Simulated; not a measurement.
**GaP (F-43m): Ga_i (6-fold void), q = +1**

One charge state (+1) of a self-interstitial in GaP (F-43m), run in a cell of 54 host atoms with 1 Ga put in.

Program: an electronic-structure code. Level of theory: plane-wave PAW DFT, r2SCAN and HSE06; relaxation and single points of a defect supercell at fixed charge in a uniform background. Results are calculated unless marked as measured.

**1. Set-up**

The cell holds 55 atoms: 28 Ga and 27 P. Its edges and angles: a = 11.565 Å, b = 11.565 Å, c = 11.565 Å, α = 60.0°, β = 60.0°, γ = 60.0°. It derives from GaP (space group F-43m). Nearest the centre at fractional (0.292, 0.792, 0.792): Ga55 at 0.00 Å, Ga35 at 2.26 Å, Ga31 at 2.26 Å, Ga23 at 2.26 Å, P16 at 2.26 Å, P12 at 2.26 Å, P18 at 2.26 Å, P54 at 3.54 Å. The cell carries charge +1.

As a file:

```xyz
55
Lattice="0.0000 8.1774 8.1774 8.1774 0.0000 8.1774 8.1774 8.1774 0.0000" Properties=species:S:1:pos:R:3 pbc="T T T"
Ga    0.0000    0.0000    0.0000
P     4.0887    4.0887    4.0887
Ga    2.7258    2.7258    0.0000
P     6.8145    6.8145    4.0887
Ga    5.4517    5.4517    0.0000
P     9.5404    9.5404    4.0887
Ga    2.7258    0.0000    2.7258
P     6.8145    4.0887    6.8145
Ga    5.4516    2.7258    2.7258
P     9.5403    6.8145    6.8145
Ga    8.1774    5.4517    2.7258
P    12.2662    9.5404    6.8145
Ga    5.4517    0.0000    5.4517
P     9.5404    4.0887    9.5404
Ga    8.1774    2.7258    5.4517
P    12.2662    6.8145    9.5404
Ga   10.9033    5.4517    5.4517
P    14.9920    9.5404    9.5404
Ga    0.0000    2.7258    2.7258
P     4.0887    6.8145    6.8145
Ga    2.7258    5.4516    2.7258
P     6.8145    9.5403    6.8145
Ga    5.4517    8.1774    2.7258
P     9.5404   12.2662    6.8145
Ga    2.7258    2.7258    5.4516
P     6.8145    6.8145    9.5403
Ga    5.4516    5.4516    5.4516
P     9.5403    9.5403    9.5403
Ga    8.1774    8.1774    5.4516
P    12.2662   12.2662    9.5403
Ga    5.4517    2.7258    8.1774
P     9.5404    6.8145   12.2662
Ga    8.1774    5.4516    8.1774
P    12.2662    9.5403   12.2662
Ga   10.9033    8.1774    8.1774
P    14.9920   12.2662   12.2662
Ga    0.0000    5.4517    5.4517
P     4.0887    9.5404    9.5404
Ga    2.7258    8.1774    5.4517
P     6.8145   12.2662    9.5404
Ga    5.4517   10.9033    5.4517
P     9.5404   14.9920    9.5404
Ga    2.7258    5.4517    8.1774
P     6.8145    9.5404   12.2662
Ga    5.4516    8.1774    8.1774
P     9.5403   12.2662   12.2662
Ga    8.1774   10.9033    8.1774
P    12.2662   14.9920   12.2662
Ga    5.4517    5.4517   10.9033
P     9.5404    9.5404   14.9920
Ga    8.1774    8.1774   10.9033
P    12.2662   12.2662   14.9920
Ga   10.9033   10.9033   10.9033
P    14.9920   14.9920   14.9920
Ga   12.9477    8.8589    8.8589
```

Screening for the image-charge correction: ε∞ = 10.68, ε0 = 12.72, computed on the host (DFPT, PBEsol).

The cell's shortest repeat is 11.6 Å.

**2. Relaxing the atoms, r2SCAN**

Random displacements of about 0.05 Å break the site symmetry at the start, so that the relaxation can reach a distorted minimum if there is one. Forces are taken on a 2×2×2 shifted mesh. The cell holds 1 electron fewer than the neutral one, with a uniform background that keeps it neutral on the whole.

qp1.relax/input.yaml

```yaml
crystal:
  lattice:
    - [0.0, 2.7258125, 2.7258125]
    - [2.7258125, 0.0, 2.7258125]
    - [2.7258125, 2.7258125, 0.0]
  atoms:
    - { symbol: Ga, position: [0.0, 0.0, 0.0] }
    - { symbol: P, position: [0.75, 0.75, 0.75] }
  supercell: [3, 3, 3]
  defects:
    - { interstitial: { symbol: Ga, position: [0.291667, 0.791667, 0.791667] } }
total_charge: 1
basis:
  ecutwfc: 500
  xc_grid: 2
hamiltonian:
  xc: r2scan
  pseudopotentials: { kind: paw, paw: { folder: soft_1 } }
kpoints:
  mp_grid: { grid: [2, 2, 2], shift: [0.5, 0.5, 0.5] }
scf:
  occupations: { method: fixed }
  max_iter: 60
output:
  forces: true
  charged_corrections:
    epsilon: 10.68
    static_epsilon: 12.72
    defect_position: [0.291667, 0.791667, 0.791667]
relax:
  f_tol: 0.02
  max_steps: 60
  random_displacement: { amplitude: 0.05, seed: 8847 }
checkpoint:
  write: "../qp1.relax.run"
  compress: false
  write_wavefunctions: true
  write_every: 100000
```

Run with:

```console
> dft run input.yaml --threads 32 --pin off --max-ram 84787MiB --backend cuda --events-out ev --progress --plain --runs-dir out --max-vram 78GiB
```

Numbers of over 12 decimals in the logs are rounded to 6 here.

The program printed:

```text
[... repeated set-up lines and file paths are left out, and long positions are rounded to six places ...]
Engine: dft, aarch64-unknown-linux-gnu
Pseudopotentials: kind: paw
Pseudopotential: Ga, paw, valence charge 13, recommended cutoff 500 eV (meta_gga), soft_1/Ga.paw
Pseudopotential: P, paw, valence charge 5, recommended cutoff 500 eV (meta_gga), soft_1/P.paw
Functional definition: r2SCAN
  parameter k0 = 0.174
  parameter k1 = 0.065
  parameter a1 = 4.9479
  exchange = r2scan_x(k0 = k0, k1 = k1, a1 = a1)
  correlation = r2scan_c
[...]
Crystal: 55 atoms, lattice volume = 1093.658 Å³
Basis set: ecut = 500 eV, 27725 PW (Γ), exchange–correlation on 180×180×180 points (8 copies of the dense FFT grid, shifted against one another)
Bands: 304, of which v1, the nominal top of the filled ones, is band 249 counted from 1 (248 counted from 0)
Symmetry: 1 space group operations
k-points: 4 of 8 (time reversal used)
Non-local potential: Ga, projectors of the file, l = 0: 2, l = 1: 2, l = 2: 3, l = 3: 1
Non-local potential: P, projectors of the file, l = 0: 2, l = 1: 2, l = 2: 1
PAW form: soft (Blöchl's): semilocal exchange-correlation on the pseudo side does not see the compensation charge
PAW frozen core: Ga, regenerated for the run's functional (the file was generated under x = pbe(κ = 0.804, μ = 0.219515), c = pbe(β = 0.066725))
PAW frozen core: P, regenerated for the run's functional (the file was generated under x = pbe(κ = 0.804, μ = 0.219515), c = pbe(β = 0.066725))
PAW one-centre angular grid: Ga, 590 points (default); XC on 160 Gauss nodes
PAW one-centre angular grid: P, 302 points (default); XC on 160 Gauss nodes
Initial density: superposition of atomic densities (chi_scale 0.1, normalization cell, long waves kept (reshape's long-wave potential 0.05 eV rms))
Initial wavefunctions: pseudopotential atomic-orbital guess
[...]
Functional: x = r2scan, c = r2scan; τ floored in thin density (d = 2e-4 eV/Å³)
SCF iter   1: F=—  HF=-126655.668362 eV  |Δ(HF+E_count)|=         —  Δρ=5.33e-2  dr2=2.05e1  dr2_τ=4.70e-1  Hψ=4319
preconditioner: auto → Resta (q_TF=auto, 2.393 Å⁻¹)  ε∞=3.8  [insulator: Δε(μ)=0.444 eV  Ē_g=14.855 eV  n_scr=258 (ndim 8)  ℏωp=25.1 eV  f_vac=0.000  ε∞_Penn≈3.8]
SCF iter   2: F=—  HF=-126654.388706 eV  |Δ(HF+E_count)|=    1.28e0  Δρ=2.93e-2  dr2=6.14e0  dr2_τ=3.38e-2  Hψ=1394
[...]
SCF iter   9: F=-126654.508076 eV  HF=-126654.508076 eV  |Δ(HF+E_count)|=   4.56e-6  Δρ=1.40e-5  dr2=1.87e-6  dr2_τ=2.78e-8  Hψ=4568
SCF 1 converged in 9 iterations: F = -126654.508076 eV  dr2 = 1.87e-6
  greatest PAW one-centre occupation: 0.993 electrons in one spin orbital (limit 2), on the Ga atom at site 54 (counted from 0), in its partial waves of l = 2
relax step   1: F+E_penalty+E_count = -126654.50807642 eV  Δ(F+E_penalty+E_count) = +0.000e0 eV  max|allowed force component| = 3.523e0 eV/Å  Δτ_max = 0.0000 Å  (9 SCF iters, dr2 threshold 1.00e-5 eV, accepted)
[... the SCF cycles and remarks between the steps are left out from here to the last step ...]
relax step   2: F+E_penalty+E_count = -126656.55742795 eV  Δ(F+E_penalty+E_count) = -2.049e0 eV  max|allowed force component| = 1.527e0 eV/Å  Δτ_max = 0.1358 Å  (6 SCF iters, dr2 threshold 1.00e-4 eV, accepted)
relax step   3: F+E_penalty+E_count = -126657.19384315 eV  Δ(F+E_penalty+E_count) = -6.364e-1 eV  max|allowed force component| = 9.986e-1 eV/Å  Δτ_max = 0.1974 Å  (6 SCF iters, dr2 threshold 1.00e-4 eV, accepted)
relax step   4: F+E_penalty+E_count = -126657.51978610 eV  Δ(F+E_penalty+E_count) = -3.259e-1 eV  max|allowed force component| = 7.308e-1 eV/Å  Δτ_max = 0.1927 Å  (5 SCF iters, dr2 threshold 1.00e-4 eV, accepted)
relax step   5: F+E_penalty+E_count = -126657.79290438 eV  Δ(F+E_penalty+E_count) = -2.731e-1 eV  max|allowed force component| = 5.626e-1 eV/Å  Δτ_max = 0.2000 Å  (5 SCF iters, dr2 threshold 1.00e-4 eV, accepted)
relax step   6: F+E_penalty+E_count = -126657.97533680 eV  Δ(F+E_penalty+E_count) = -1.824e-1 eV  max|allowed force component| = 3.084e-1 eV/Å  Δτ_max = 0.2000 Å  (5 SCF iters, dr2 threshold 1.00e-4 eV, accepted)
relax step   7: F+E_penalty+E_count = -126658.05497942 eV  Δ(F+E_penalty+E_count) = -7.964e-2 eV  max|allowed force component| = 6.400e-2 eV/Å  Δτ_max = 0.2000 Å  (7 SCF iters, dr2 threshold 2.86e-5 eV, accepted)
[...]
SCF iter   8: F=-126658.059554 eV  HF=-126658.059554 eV  |Δ(HF+E_count)|=   1.87e-7  Δρ=1.15e-6  dr2=1.53e-8  dr2_τ=2.25e-10  Hψ=4676
SCF 8 converged in 8 iterations: F = -126658.059554 eV  dr2 = 1.53e-8
relax step   8: F+E_penalty+E_count = -126658.05955391 eV  Δ(F+E_penalty+E_count) = -4.574e-3 eV  max|allowed force component| = 8.532e-3 eV/Å  Δτ_max = 0.0548 Å  (8 SCF iters, accepted)
[...]
NSCF: frozen V_eff on 4 k-points
the band table was solved once a step of the walk had ended and its energy, with any forces and stress, was formed, with the checks that follow a solve (5807 applications of the Hamiltonian). They found nothing against the state; [...]
[...]
iter 1 solved again at ethr=3.22e-12 eV; its pass at ethr=3.10e-3 eV (dr2=1.60e-8 eV) is discarded
SCF iter   1: F=—  HF=-126658.059554 eV  |Δ(HF+E_count)|=         —  Δρ=1.15e-6  dr2=1.54e-8  dr2_τ=2.25e-10  Hψ=4376
[...]
SCF iter   2: F=-126658.059554 eV  HF=-126658.059554 eV  |Δ(HF+E_count)|=  3.20e-10  Δρ=6.26e-7  dr2=3.54e-9  dr2_τ=3.03e-11  Hψ=3228
SCF 9 converged in 2 iterations: F = -126658.059554 eV  dr2 = 3.54e-9
[...]
NSCF: frozen V_eff on 4 k-points
the band table was solved once a step of the walk had ended and its energy, with any forces and stress, was formed, with the checks that follow a solve (4375 applications of the Hamiltonian). They found nothing against the state; [...]
SCF converged after 2 iterations
Free energy (F): -126658.059554 eV
Harris-Foulkes:  -126658.059554 eV  (|F-HF|=2.91e-10)
Internal energy: -126658.059554 eV  (E = F + TS)
E sigma→0 (E₀):  -126658.059554 eV
Fermi energy:    7.521069 eV
--- Per-component energies (eV) ---
  E_band       = -1804.197958
  E_kinetic    = 4970.559650
  E_local      = -46949.334536  (includes V_loc(G=0)·N_el)
  E_nonlocal   = -1694.671978
  E_hartree    = 28553.083168
  E_xc         = -3448.413958
  E_vxc        = -3377.318423  (∫ρ·V_xc dr)
  E_paw        = -71465.237124  (= ΣΔE_a)
  E_vpaw       = -12021.814329  (= ΣTr[D̂ρ^β])
  E_aug_tail   = 0.000879  (compensation charges beyond the density's cutoff)
  E_vtau       = 162.213889  (kinetic-family band-sum trace: ∫τ·v_τ [+ j·A + Jᵃ·Aᵃ] dr)
  E_ewald      = -36603.307085
  E_core_change = -20.738570  (= ΣΔE_core)
  E_smearing   = -0.000000  (= −TS)
  E_closure    = 0.000000  (closes the sum)
  E_deformation_potential = 13.737011  (in the stress; not in F)
  Σ components = -126658.059554   (vs F -126658.059554, Δ=0.00e0)
--- Forces (eV/Å), atoms counted from 1 ---
  atom   1  Ga     0.00134949     0.00077555     0.00046614
  atom   2  P      0.00020674    -0.00046419    -0.00001130
  [... 2 atoms left out ...]
  atom   5  Ga    -0.00048302    -0.00059394     0.00039448
  [... 1 atom left out ...]
  [... 49 more lines of this table ...]
  max |Σ_I F_I| component: 5.55e-4 eV/Å
--- Charged-cell corrections in eV (Makov–Payne, q = +1.000 e, ε = 12.720) ---
  F (periodic)     = -126658.059554  (uncorrected; the corrections below are reported, never added to it)
  E_corr1          = +0.158677  (monopole, q²α_M/2εL)
  F Makov-Payne    = -126657.900877  (F + E_corr1; no measured alignment; for a localised charge, not one spread in a band: unchecked)
  no potential alignment in this run, which stands beside a crystal: run the host's input off dft write-host-input, and read the two finished runs by dft place-levels (neither reads a slab, a wire or a sheet, whose cell leaves a vacuum)
--- Band table (eV) ---
  k-point 0: bands = ["-8.2442", "-8.2395", "-8.2362", "-8.1936", "-8.1891", "-8.1890", "-8.1047", "-8.1036", "-8.1021", "-8.0388", [... rest cut ...]
  k-point 1: bands = ["-8.2443", "-8.2396", "-8.2364", "-8.1945", "-8.1890", "-8.1886", "-8.1040", "-8.1030", "-8.1012", "-8.0392", [... rest cut ...]
--- Relaxed structure (8 steps of the walk, 8 accepted, 0 SCFs on fresh bases) ---
  F+E_penalty+E_count = -126658.05955391 eV   max|allowed force component| = 8.532e-3 eV/Å
  atoms:
    - { symbol: Ga, position: [-0.005332, 0.002482, 0.001234] }
    - { symbol: P, position: [0.246580, 0.251667, 0.250446] }
    [... 2 atoms left out ...]
    - { symbol: Ga, position: [-0.005383, 0.002548, 0.667790] }
    [... 1 atom left out ...]
  [... 49 more lines of this table ...]
```

Run time: 12 s. Hardware: 1 × NVIDIA GB200 with 32 threads of Arm Neoverse V2, shared host; peak memory 3 GiB.

The steps of the relaxation:

| step | energy less that of the first step (eV) | largest force component (eV/Å) |
| --- | --- | --- |
| 1 | 0.0000 | 3.5231 |
| 2 | -2.0494 | 1.5268 |
| 3 | -2.6858 | 0.9986 |
| 4 | -3.0117 | 0.7308 |
| 5 | -3.2848 | 0.5626 |
| 6 | -3.4673 | 0.3084 |
| 7 | -3.5469 | 0.0640 |
| 8 | -3.5515 | 0.0085 |

The atoms that moved most (Å, from the sites as typed, ahead of the random displacement, the mean shift of all atoms taken out):

| atom | dx | dy | dz | length |
| --- | --- | --- | --- | --- |
| Ga55 | -0.667 | 0.665 | 0.665 | 1.153 |
| Ga35 | -0.092 | -0.116 | -0.115 | 0.187 |
| Ga23 | 0.115 | -0.113 | 0.091 | 0.185 |
| Ga31 | 0.114 | 0.090 | -0.114 | 0.185 |
| Ga53 | -0.086 | 0.086 | 0.087 | 0.150 |
| P10 | -0.047 | -0.073 | -0.073 | 0.113 |
| P4 | 0.071 | -0.071 | 0.045 | 0.110 |
| P8 | 0.071 | 0.045 | -0.071 | 0.110 |

The largest force component ends at 0.0085 eV/Å, within the tolerance of 0.02 eV/Å. The energy fell by 3.55 eV, counted from the randomly displaced start.

Neighbours of Ga55 at the end:

| atom | distance (Å) |
| --- | --- |
| Ga23 | 2.536 |
| Ga31 | 2.536 |
| Ga35 | 2.537 |
| Ga53 | 2.538 |
| P16 | 2.759 |
| P12 | 2.759 |
| P18 | 2.762 |
| P28 | 2.765 |
| P30 | 2.767 |
| P34 | 2.767 |

[end of part 1 of 2]

[Logs are printed without paths, hosts, clocks, repeated set-up lines and the standing remarks that a program may print on its own settings, such as how far it seeks lower states.]

[Hosts, paths, dates, database ids (printed as entryN), source tags and the programs' standing remarks are cut or masked in the printed files.]

[A defect's name tells the site on which it was built; relaxed atoms can leave that site.]

[For some hosts the program warned that the k-mesh of the response run may be too coarse for force constants and the static dielectric constant; such warnings are not shown here.]
